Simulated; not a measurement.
# Collinear magnetic orders of Co in P-3m1, not its usual structure

Does Co in P-3m1, not its usual structure prefer parallel or opposed moments?

Main program and level: unnamed code; PBEsol; plane-wave spin-polarised DFT, collinear, PAW, self-consistent single point; PAW set soft_1.

This is not the structure that Co takes at ambient pressure and room temperature; it is a model or a phase of other conditions.

## 1. The starting structure

Symmetry: P-3m1, No. 164, trigonal system. Conventional cell: a = 2.487 Å, b = 2.487 Å, c = 4.063 Å, α = 90.00°, β = 90.00°, γ = 120.00°. Nearest to Co lie 12 Co at 2.42 to 2.55 Å.

## 2. Run 1 (ferro ++)

The density is converged from the given moments; the state reached depends on that start.

All moments start parallel, the simplest order.

Contents of input.yaml:

```yaml
crystal:
  lattice:
    - [2.4873648738, 0.0, 0.0]
    - [-1.2436824369, 2.1541211692, 0.0]
    - [0.0, 0.0, 4.0632895034]
  atoms:
    - { symbol: Co, position: [0.66666667, 0.33333333, 0.259861], spin: 2.0 }
    - { symbol: Co, position: [0.33333333, 0.66666667, 0.740139], spin: 2.0 }
magnetization:
  spin_polarized: true
kpoints:
  mp_grid: { grid: [18, 18, 10] }
hamiltonian:
  xc: pbesol
  pseudopotentials: { kind: paw, paw: { folder: soft_1 }, xc_functional: pbe }
scf:
  occupations: { method: fermi_dirac, width: 0.1 }
  lower_state_search: "off"
checkpoint:
  write: ground.run
  compress: false
  write_wavefunctions: false
  write_every: 100000
```

Started as:

```console
dft run input.yaml --threads 4 --pin off --max-ram 8192MiB --backend cpu --events-out ev --progress --plain --runs-dir out
```

Numbers of over 12 decimals in the logs are rounded to 6 here.

Log:

```text
Engine: dft, aarch64-unknown-linux-gnu
Pseudopotentials: kind: paw
Pseudopotential: Co, paw, valence charge 17, recommended cutoff 420 eV (normal), soft_1/Co.paw
Functional definition: PBEsol
  exchange = pbesol_x
  correlation = pbesol_c
Crystal: 2 atoms, lattice volume = 21.771 Å³
Basis set: ecut = 420 eV, 391 PW (Γ)
Bands: 23, of which v1, the nominal top of the filled ones, is band 17 counted from 1 (16 counted from 0)
Symmetry: 12 space group operations
Space group: P-3m1 (ITA 164), of the structure as read, at distance tolerance 2.8e-5 Å
Magnetic group: BNS 164.85 (UNI 1315), of the structure as read, at distance tolerance 2.8e-5 Å
k-points: 330 of 3240
Non-local potential: Co, projectors of the file, l = 0: 3, l = 1: 2, l = 2: 3, l = 3: 1
PAW form: soft (Blöchl's): semilocal exchange-correlation on the pseudo side does not see the compensation charge
PAW frozen core: Co, regenerated for the run's functional, and the local potential with it (the file was generated under x = pbe(κ = 0.804, μ = 0.219515), c = pbe(β = 0.066725))
PAW one-centre angular grid: Co, 590 points (default); XC on 64 Gauss nodes
Initial density: superposition of atomic densities (chi_scale 0.1, normalization cell)
Starting moments: Σ|m| = 4 μB on 2 of 2 sites
Initial wavefunctions: pseudopotential atomic-orbital guess
Functional: x = pbesol(κ = 0.804, μ = 0.123457), c = pbesol(β = 0.046)
iter 1 solved again at ethr=9.43e-4 eV; its pass at ethr=3.10e-3 eV (dr2=3.21e-1 eV) is discarded
SCF iter   1: F=—  HF=-10185.806053 eV  |F-HF|=—  |Δ(HF+E_count)|=         —  Δρ=2.77e-2 (↑2.77e-2 ↓2.72e-2)  dr2=3.22e-1  dr2_m=6.44e-2  M=3.317 μB ∫|m|=3.404 μB  β_m=0.30  ethr=9.43e-4  ⟨swp⟩=1.0  Hψ=79559  notcnv=0
preconditioner: auto → none  [metal: Δε(μ)=0.005 eV  Ē_g=9.402 eV  σ=0.100 eV  W_gap=0.01  n_scr=8 (ndim 8)  ℏωp=33.8 eV  f_vac=0.000  D(μ)=1.76/eV (n_scr^D=22)  sad-step TF]
SCF iter   2: F=—  HF=-10185.826859 eV  |F-HF|=—  |Δ(HF+E_count)|=   2.08e-2  Δρ=1.73e-2 (↑1.58e-2 ↓1.73e-2)  dr2=5.96e-2  dr2_m=3.49e-2  M=3.278 μB ∫|m|=3.409 μB  β_m=0.30  ethr=9.43e-4  ⟨swp⟩=2.4  Hψ=24499  notcnv=0
SCF iter   3: F=—  HF=-10185.883443 eV  |F-HF|=—  |Δ(HF+E_count)|=   5.66e-2  Δρ=1.29e-2 (↑1.24e-2 ↓1.29e-2)  dr2=1.60e-2  dr2_m=1.92e-2  M=3.254 μB ∫|m|=3.421 μB  β_m=0.30  ethr=1.75e-4  ⟨swp⟩=2.0  Hψ=23245  notcnv=0
SCF iter   4: F=—  HF=-10185.926054 eV  |F-HF|=—  |Δ(HF+E_count)|=   4.26e-2  Δρ=9.21e-3 (↑9.21e-3 ↓8.93e-3)  dr2=7.65e-3  dr2_m=1.06e-2  M=3.238 μB ∫|m|=3.432 μB  β_m=0.30  ethr=4.70e-5  ⟨swp⟩=2.0  Hψ=23693  notcnv=0  defer=1
SCF iter   5: F=—  HF=-10185.951519 eV  |F-HF|=—  |Δ(HF+E_count)|=   2.55e-2  Δρ=6.09e-3 (↑6.09e-3 ↓5.43e-3)  dr2=1.82e-3  dr2_m=5.90e-3  M=3.225 μB ∫|m|=3.440 μB  β_m=0.30  ethr=2.25e-5  ⟨swp⟩=2.0  Hψ=23927  notcnv=0  defer=1
SCF iter   6: F=—  HF=-10185.959501 eV  |F-HF|=—  |Δ(HF+E_count)|=   7.98e-3  Δρ=4.77e-3 (↑4.77e-3 ↓3.92e-3)  dr2=1.02e-3  dr2_m=3.39e-3  M=3.220 μB ∫|m|=3.452 μB  β_m=0.30  ethr=5.35e-6  ⟨swp⟩=1.7  Hψ=16979  notcnv=0  defer=1
Mixer restart at iter 6: flushing history
spin-set hold released at iteration 6 (site moments contracting): the magnetisation degrees of freedom join the quasi-Newton model from the next iteration; the mixer history was flushed
SCF iter   7: F=—  HF=-10185.963859 eV  |F-HF|=—  |Δ(HF+E_count)|=   4.36e-3  Δρ=3.45e-3 (↑3.45e-3 ↓3.02e-3)  dr2=1.32e-4  dr2_m=2.04e-3  M=3.216 μB ∫|m|=3.461 μB  β_m=0.65  ethr=3.00e-6  ⟨swp⟩=1.5  Hψ=17565  notcnv=0  defer=1
SCF iter   8: F=—  HF=-10185.970221 eV  |F-HF|=—  |Δ(HF+E_count)|=   6.36e-3  Δρ=3.81e-3 (↑3.81e-3 ↓1.42e-3)  dr2=3.26e-3  dr2_m=3.10e-4  M=3.207 μB ∫|m|=3.489 μB  β_m=0.52  ethr=3.89e-7  ⟨swp⟩=2.6  Hψ=29802  notcnv=0  defer=1
SCF iter   9: F=—  HF=-10185.969629 eV  |F-HF|=—  |Δ(HF+E_count)|=   5.92e-4  Δρ=1.59e-3 (↑6.29e-4 ↓1.59e-3)  dr2=1.20e-4  dr2_m=2.45e-4  M=3.208 μB ∫|m|=3.495 μB  β_m=0.76  ethr=3.89e-7  ⟨swp⟩=2.2  Hψ=28649  notcnv=0  defer=1
SCF iter  10: F=—  HF=-10185.969706 eV  |F-HF|=—  |Δ(HF+E_count)|=   7.67e-5  Δρ=1.25e-4 (↑1.25e-4 ↓1.02e-4)  dr2=1.31e-6  dr2_m=2.47e-6  M=3.211 μB ∫|m|=3.505 μB  β_m=0.84  ethr=3.53e-7  ⟨swp⟩=1.6  Hψ=19152  notcnv=0  defer=1
SCF iter  11: F=—  HF=-10185.969708 eV  |F-HF|=—  |Δ(HF+E_count)|=   2.28e-6  Δρ=3.33e-5 (↑3.27e-5 ↓3.33e-5)  dr2=2.89e-6  dr2_m=3.17e-8  M=3.212 μB ∫|m|=3.506 μB  β_m=0.63  ethr=3.85e-9  ⟨swp⟩=2.5  Hψ=26519  notcnv=0  defer=2
SCF iter  12: F=-10185.969707 eV  HF=-10185.969707 eV  |F-HF|=5.65e-8  |Δ(HF+E_count)|=   8.91e-7  Δρ=1.47e-5 (↑1.15e-5 ↓1.47e-5)  dr2=5.06e-9  dr2_m=3.21e-8  M=3.212 μB ∫|m|=3.506 μB  ethr=2.94e-10  ⟨swp⟩=2.1  Hψ=43006  notcnv=0
SCF 1 converged in 12 iterations: F = -10185.969707 eV  dr2 = 5.06e-9
  greatest PAW one-centre occupation: 1.001 electrons in one spin orbital (limit 2), on the Co atom at site 1 (counted from 0), in its partial waves of l = 1
SCF converged after 12 iterations
Magnetization: 3.2116 μB (18.6058 up, 15.3942 down)
Absolute magnetization: 3.5098 μB (∫|ρ↑−ρ↓|, with the PAW one-centre terms)
Spin contamination: 0.0512 ħ² per cell (⟨S²⟩ above its minimum at these occupations)
Per-site moments (μB) at R_I (Å): [(1.674816, 0.999469), (1.674816, 0.999469)]
Free energy (F): -10185.969707 eV
Harris-Foulkes:  -10185.969707 eV  (|F-HF|=5.65e-8)
Internal energy: -10185.911946 eV  (E = F + TS)
E sigma→0 (E₀):  -10185.940826 eV
Entropy (-TS):   -0.057761 eV (-28.880 meV/atom)
Fermi energy:    18.460275 eV
--- Per-component energies (eV) ---
  E_band       = -493.164888
  E_kinetic    = 583.616273
  E_local      = -5323.139031  (includes V_loc(G=0)·N_el)
  E_nonlocal   = 870.682689
  E_hartree    = 2358.024501
  E_xc         = -183.550979
  E_vxc        = -237.104856  (∫ρ·V_xc dr)
  E_paw        = -3075.761852  (= ΣΔE_a)
  E_vpaw       = -1103.262290  (= ΣTr[D̂ρ^β])
  E_aug_tail   = -0.000039  (compensation charges beyond the density's cutoff)
  E_ewald      = -5416.160346
  E_core_change = 0.376839  (= ΣΔE_core)
  E_smearing   = -0.057761  (= −TS)
  E_closure    = 0.000000  (closes the sum)
  Σ components = -10185.969707   (vs F -10185.969707, Δ=0.00e0)
```

Elapsed: 5.1 s, on 4 threads of Arm Neoverse V2, shared host; peak memory 0.47 GiB.

The column dr2 measures how far the density is from self-consistency, as an energy; F and HF (Harris–Foulkes) agree once it is small.

Site moment by atom:

| atom | site moment (μB) |
| --- | --- |
| Co1 | 1.67 |
| Co2 | 1.67 |

The run ends ferromagnetic, with moments up to 1.67 μB.

## 3. Run 2 (antiferro +−)

Now an order with opposed moments, at the same cutoff and smearing.

input.yaml, as its differences from that of step 2:

```diff
@@ -7,3 +7,3 @@
     - { symbol: Co, position: [0.66666667, 0.33333333, 0.259861], spin: 2.0 }
-    - { symbol: Co, position: [0.33333333, 0.66666667, 0.740139], spin: 2.0 }
+    - { symbol: Co, position: [0.33333333, 0.66666667, 0.740139], spin: -2.0 }
 magnetization:
```

Log:

```text
[...]
Crystal: 2 atoms, lattice volume = 21.771 Å³
Basis set: ecut = 420 eV, 391 PW (Γ)
Bands: 23, of which v1, the nominal top of the filled ones, is band 17 counted from 1 (16 counted from 0)
Symmetry: 6 space group operations
[...]
k-points: 330 of 3240 (time reversal used)
[...]
Starting moments: Σ|m| = 4 μB on 2 of 2 sites
Starting magnetic order: antiferromagnet; an inversion exchanges its spin sublattices: spin-degenerate at every k-point
[...]
SCF iter  25: F=-10185.576484 eV  HF=-10185.576484 eV  |F-HF|=2.52e-8  |Δ(HF+E_count)|=   3.11e-9  Δρ=8.11e-6 (↑8.11e-6 ↓6.31e-6)  dr2=2.67e-8  dr2_m=1.27e-9  M=0.000 μB ∫|m|=1.422 μB  ethr=2.43e-10  ⟨swp⟩=1.0  Hψ=39277  notcnv=0
The SCF converged. Along the directions that its mixing steps explored, a Ritz value of the dielectric operator 1 − χ₀K read negative at each of the last 4 readings (its real part and the size of its imaginary part sum to between -0.46 and -0.45).
SCF 1 converged in 25 iterations: F = -10185.576484 eV  dr2 = 2.67e-8
[...]
No search for a lower state was made along the close's negative reading: the deck asks for none (scf.lower_state_search: off) (following: asked_to_warn; scf.lower_state_search in the input reference).
SCF converged after 25 iterations
Magnetization: 0.0001 μB (17.0000 up, 17.0000 down)
Absolute magnetization: 1.4220 μB (∫|ρ↑−ρ↓|, with the PAW one-centre terms)
[...]
Per-site moments (μB) at R_I (Å): [(0.693653, 0.999469), (-0.693598, 0.999469)]
Free energy (F): -10185.576484 eV
[...]
Internal energy: -10185.398307 eV  (E = F + TS)
E sigma→0 (E₀):  -10185.487395 eV
Entropy (-TS):   -0.178177 eV (-89.089 meV/atom)
Fermi energy:    18.401756 eV
[...]
```

Elapsed: 17 s, on 4 threads; peak memory 0.55 GiB.

Site moment by atom:

| atom | site moment (μB) |
| --- | --- |
| Co1 | 0.694 |
| Co2 | -0.694 |

The run ends antiferromagnetic, with moments up to 0.694 μB, 197 meV an atom above the first run in free energy.

## 4. Run 3 (antiferro q=(0,1/2,1/2) +−+−)

Wavevectors q are in fractions of the reciprocal vectors of the first cell as typed.

The cell is doubled to 4 atoms to hold this order.

input.yaml, the sections that differ from step 3:

```yaml
crystal:
  lattice:
    - [2.4873648738, 0.0, 0.0]
    - [-2.4873648738, 4.3082423384, 0.0]
    - [-1.2436824369, 2.1541211692, 4.0632895034]
  atoms:
    - { symbol: Co, position: [0.66666667, 0.036736165, 0.259861], spin: 2.0 }
    - { symbol: Co, position: [0.66666667, 0.536736165, 0.259861], spin: -2.0 }
    - { symbol: Co, position: [0.33333333, 0.963263835, 0.740139], spin: 2.0 }
    - { symbol: Co, position: [0.33333333, 0.463263835, 0.740139], spin: -2.0 }
kpoints:
  mp_grid: { grid: [20, 10, 20] }
# magnetization, hamiltonian, scf, checkpoint: as in step 3
```

Log:

```text
[...]
Crystal: 4 atoms, lattice volume = 43.543 Å³
Basis set: ecut = 420 eV, 823 PW (Γ)
Bands: 46, of which v1, the nominal top of the filled ones, is band 34 counted from 1 (33 counted from 0)
Symmetry: 4 space group operations
[...]
k-points: 1062 of 4000
[...]
Starting moments: Σ|m| = 8 μB on 4 of 4 sites
[...]
Absolute magnetization: 2.5087 μB (∫|ρ↑−ρ↓|, with the PAW one-centre terms)
[...]
Per-site moments (μB) at R_I (Å): [(0.611436, 0.999469), (-0.611436, 0.999469), (0.611436, 0.999469), (-0.611436, 0.999469)]
Free energy (F): -20371.160104 eV
[...]
Internal energy: -20370.813922 eV  (E = F + TS)
E sigma→0 (E₀):  -20370.987013 eV
Entropy (-TS):   -0.346182 eV (-86.545 meV/atom)
Fermi energy:    18.379227 eV
[...]
[key lines of the parts left out:]
SCF converged after 22 iterations
Magnetization: 0.0000 μB (34.0000 up, 34.0000 down)
```

The job ended after 53 s (4 threads; peak memory 2.2 GiB; 3.5 min of CPU time).

Site moment by atom:

| atom | site moment (μB) |
| --- | --- |
| Co1 | 0.611 |
| Co2 | -0.611 |
| Co3 | 0.611 |
| Co4 | -0.611 |

The run ends antiferromagnetic, with moments up to 0.611 μB, 195 meV an atom above the first run in free energy.

## 5. Order 4, typed as antiferro q=(0,1/2,0) +−−+

A self-consistent run from these starting moments shows which magnetic state they lead to.

The cell is doubled to 4 atoms to hold this order.

This run holds the same structure in another cell (c 4.764 → 4.063 Å, α 58.5 → 90.0°, β 105.1 → 90.0°).

input.yaml, the sections that differ from step 4:

```yaml
crystal:
  lattice:
    - [2.4873648738, 0.0, 0.0]
    - [-2.4873648738, 4.3082423384, 0.0]
    - [0.0, 0.0, 4.0632895034]
  atoms:
    - { symbol: Co, position: [0.66666667, 0.166666665, 0.259861], spin: 2.0 }
    - { symbol: Co, position: [0.66666667, 0.666666665, 0.259861], spin: -2.0 }
    - { symbol: Co, position: [0.33333333, 0.333333335, 0.740139], spin: -2.0 }
    - { symbol: Co, position: [0.33333333, 0.833333335, 0.740139], spin: 2.0 }
kpoints:
  mp_grid: { grid: [18, 9, 10] }
# magnetization, hamiltonian, scf, checkpoint: as in step 4
```

Log:

```text
[...]
Crystal: 4 atoms, lattice volume = 43.543 Å³
Basis set: ecut = 420 eV, 819 PW (Γ)
Bands: 46, of which v1, the nominal top of the filled ones, is band 34 counted from 1 (33 counted from 0)
[... 1 set-up line as in the run before ...]
[...]
k-points: 460 of 1620
[...]
Starting moments: Σ|m| = 8 μB on 4 of 4 sites
[...]
Per-site moments (μB) at R_I (Å): [(1.5784582584451797e-5, 0.999469), (-1.5784582584451797e-5, 0.999469), (-1.578458258445897e-5, 0.999469), (1.578458258445897e-5, 0.999469)]
Free energy (F): -20371.147251 eV
[...]
Internal energy: -20370.772758 eV  (E = F + TS)
E sigma→0 (E₀):  -20370.960005 eV
Entropy (-TS):   -0.374493 eV (-93.623 meV/atom)
Fermi energy:    18.361010 eV
[...]
[key lines of the parts left out:]
SCF converged after 28 iterations
Magnetization: 0.0000 μB (34.0000 up, 34.0000 down)
```

The job ended after 34 s (4 threads; peak memory 1.1 GiB).

The run ends non-magnetic by the rule used here (no moment over 0.15 μB; the largest is 0.000), 198 meV an atom above the first run in free energy.

## 6. Order 5, typed as antiferro q=(0,1/2,1/2) +−−+

The cell is doubled to 4 atoms to hold this order.

input.yaml, the sections that differ from step 5:

```yaml
crystal:
  lattice:
    - [2.4873648738, 0.0, 0.0]
    - [-2.4873648738, 4.3082423384, 0.0]
    - [-1.2436824369, 2.1541211692, 4.0632895034]
  atoms:
    - { symbol: Co, position: [0.66666667, 0.036736165, 0.259861], spin: 2.0 }
    - { symbol: Co, position: [0.66666667, 0.536736165, 0.259861], spin: -2.0 }
    - { symbol: Co, position: [0.33333333, 0.963263835, 0.740139], spin: -2.0 }
    - { symbol: Co, position: [0.33333333, 0.463263835, 0.740139], spin: 2.0 }
kpoints:
  mp_grid: { grid: [20, 10, 20] }
# magnetization, hamiltonian, scf, checkpoint: as in step 5
```

Log:

```text
[...]
Crystal: 4 atoms, lattice volume = 43.543 Å³
Basis set: ecut = 420 eV, 823 PW (Γ)
Bands: 46, of which v1, the nominal top of the filled ones, is band 34 counted from 1 (33 counted from 0)
[... 1 set-up line as in the run before ...]
[...]
k-points: 1062 of 4000
[...]
Starting moments: Σ|m| = 8 μB on 4 of 4 sites
[...]
SCF iter  22: F=-20371.156656 eV  HF=-20371.156656 eV  |F-HF|=1.22e-9  |Δ(HF+E_count)|=   6.21e-9  Δρ=2.90e-6 (↑2.90e-6 ↓2.90e-6)  dr2=5.09e-9  dr2_m=8.89e-10  M=0.000 μB ∫|m|=2.345 μB  ethr=1.47e-11  ⟨swp⟩=1.1  Hψ=140304  notcnv=0
SCF 1 converged in 22 iterations: F = -20371.156656 eV  dr2 = 5.09e-9
[...]
SCF converged after 22 iterations
Magnetization: 0.0000 μB (34.0000 up, 34.0000 down)
Absolute magnetization: 2.3446 μB (∫|ρ↑−ρ↓|, with the PAW one-centre terms)
[...]
Per-site moments (μB) at R_I (Å): [(0.572586, 0.999469), (-0.572586, 0.999469), (-0.572586, 0.999469), (0.572586, 0.999469)]
Free energy (F): -20371.156656 eV
[...]
Internal energy: -20370.803660 eV  (E = F + TS)
E sigma→0 (E₀):  -20370.980158 eV
Entropy (-TS):   -0.352996 eV (-88.249 meV/atom)
Fermi energy:    18.381652 eV
[...]
```

The job ended after 56 s (4 threads; peak memory 2.2 GiB).

The run ends antiferromagnetic, with moments up to 0.573 μB, 196 meV an atom above the first run in free energy.

Between step 4 and this run (start moments [2.0, -2.0, -2.0, 2.0] μB and initial order antiferro q=(0,1/2,1/2) +--+) the value for the largest site moment moves from 0.611 μB to 0.573 μB (-6 %).

## 7. Ranking

Lowest of the starts tried; no proof of the ground state; «order kept» is no where a typed moment turned over or fell under 0.15 μB. Ranking, by row:

| typed order | final state | order kept | energy over the lowest (meV an atom) | energy (meV a magnetic atom) | largest moment (μB) | net moment (μB a cell) | atoms |
| --- | --- | --- | --- | --- | --- | --- | --- |
| ferro ++ | ferromagnetic | yes | 0 | 0 | 1.675 | 3.212 | 2 |
| antiferro q=(0,1/2,1/2) +-+- | antiferromagnetic | yes | 194.8 | 194.8 | 0.611 | 0 | 4 |
| antiferro q=(0,1/2,1/2) +--+ | antiferromagnetic | yes | 195.7 | 195.7 | 0.573 | 0 | 4 |
| antiferro +- | antiferromagnetic | yes | 196.6 | 196.6 | 0.694 | 0 | 2 |
| antiferro q=(0,1/2,0) +--+ | non-magnetic | no | 198 | 198 | 0 | 0 | 4 |

## 8. Check by the couplings

Couplings from a run on the lowest state (constrained moments), the nearest shells, then any above a tenth of the largest J:

| pair | distance (Å) | mean J (meV) | range within the shell (meV) |
| --- | --- | --- | --- |
| Co–Co | 2.42 | 25.6 | 0 |
| Co–Co | 2.49 | 17.8 | 0 |
| Co–Co | 2.55 | 13.9 | 0 |
| Co–Co | 3.47 | 2.78 | 0 |
| Co–Co | 3.56 | 0.861 | 0 |
| Co–Co | 4.06 | 4.25 | 0 |
| Co–Co | 4.27 | 1.06 | 0 |
| Co–Co | 4.31 | 1.41 | 0 |

With E = −Σ J e·e over ordered pairs, summed pair by pair out to 7.89 Å, the orders cost (meV a magnetic atom):

| typed order | self-consistent | from the couplings |
| --- | --- | --- |
| ferro ++ | 0.0 | 0.0 |
| antiferro q=(0,1/2,1/2) +-+- | 194.8 | 297.9 |
| antiferro q=(0,1/2,1/2) +--+ | 195.7 | 305.5 |
| antiferro +- | 196.6 | 276.0 |

## 9. Outcome

* lowest state found: ferromagnetic (typed ferro ++)
* largest site moment in that state: 1.67 μB
* net moment a cell in that state: 3.21 μB
* next state: antiferromagnetic, 195 meV a magnetic atom higher

**Reading.** Of the runs that finished, the ferromagnetic state from the start «ferro ++» lies lowest, with moments up to 1.67 μB, 195 meV a magnetic atom below the next, an antiferromagnetic state. 1 of 5 starts lost or turned typed moments, so their energies belong to the state reached, not the one typed. The couplings rank the orders otherwise than the self-consistent runs; why was not tested.

To bear in mind: The k meshes of the cells are not all equivalent, which blurs small differences. Only free energies at a smearing of 0.1 eV are compared; with states at the Fermi level the differences shift at zero width. Only 5 distinct end states were reached, which is no proof of the ground state: further patterns and wavevectors are not in the ranking. The cell is a computed entry of a database, at its computed volume; whether it is the phase that this substance takes at low temperature was not checked, so the results belong to this structure alone. The program's own search for lower states was off in the run that this rests on.

[Logs and program files are shortened in this print: banners, set-up blocks, solver, clock and traceback lines can be left out without a mark of their own.]

[Logs are printed without paths, hosts, clocks, repeated set-up lines and the standing remarks that a program may print on its own settings, such as how far it seeks lower states.]

[Hosts, paths, dates, database ids (printed as entryN), source tags and the programs' standing remarks are cut or masked in the printed files.]

[Where a cell is said to come from a database of computed structures, the database is the Materials Project.]
